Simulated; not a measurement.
CsPbBr3 (Pm-3m), computed twice by G0W0.

The structure is cubic, space group Pm-3m (No. 221). Conventional cell: a = 5.949 Å, b = 5.949 Å, c = 5.949 Å, α = 90.00°, β = 90.00°, γ = 90.00°. Cs has 12 Br at 4.21 Å nearest. Pb has 6 Br at 2.97 Å nearest. Nearest to Br lie 2 Pb at 2.97 Å and 4 Cs at 4.21 Å. Farther neighbours and most contacts between anions are not listed.

```xyz
5
Lattice="5.9486 0.0000 0.0000 0.0000 5.9486 0.0000 0.0000 0.0000 5.9486" Properties=species:S:1:pos:R:3 pbc="T T T"
Cs    0.0000    0.0000    0.0000
Pb    2.9743    2.9743    2.9743
Br    2.9743    2.9743    0.0000
Br    2.9743    0.0000    2.9743
Br    0.0000    2.9743    2.9743
```

The cell and positions are those that the Materials Project relaxed with its own functionals (PBE, PBE+U or r2SCAN), kept fixed. Spin-orbit coupling is left out unless a run names it.

The first (start PBE, 2×2×2 mesh, 477 empty bands, screening to 300 eV, PAW set soft_1 files; 1 × NVIDIA H100 80GB HBM3 (shared by 6 runs) with 2 threads of AMD EPYC 7R13 (Zen 3), shared host) gave, on its mesh: starting gap 1.62 eV, G0W0 gap 2.66 eV, RPA ε∞ (mean) 9.85, 19 s.

The second gave: starting gap 1.62 eV, G0W0 gap 2.55 eV, RPA ε∞ (mean) 9.88, 17 s.

Question: What was changed in the input? Choose among start, files, mesh, bands and cutoff, frequency model or another key.

Changed: files from PAW set soft_1 to hard PAW and screening cutoff (eV) from 300 to 100. The starting gap stayed, which rules out the functional and points to the GW step. Other changes could give like numbers; this is the one that was made.

Limits: not at the basis limit; no spin-orbit coupling; coarse k mesh.

[Paths, hosts, dates, memory and timing lines, banners, echoed tables and standing remarks are left out of the program output.]

[Logs are printed without paths, hosts, clocks, repeated set-up lines and the standing remarks that a program may print on its own settings, such as how far it seeks lower states.]

[Runs of the session that timed out or met a known fault of the program may be left out.]

[Cells called generated may have been cut or substituted from an entry of the Crystallography Open Database or the Materials Project.]

[Hosts, paths, dates, database ids (printed as entryN), source tags and the programs' standing remarks are cut or masked in the printed files.]
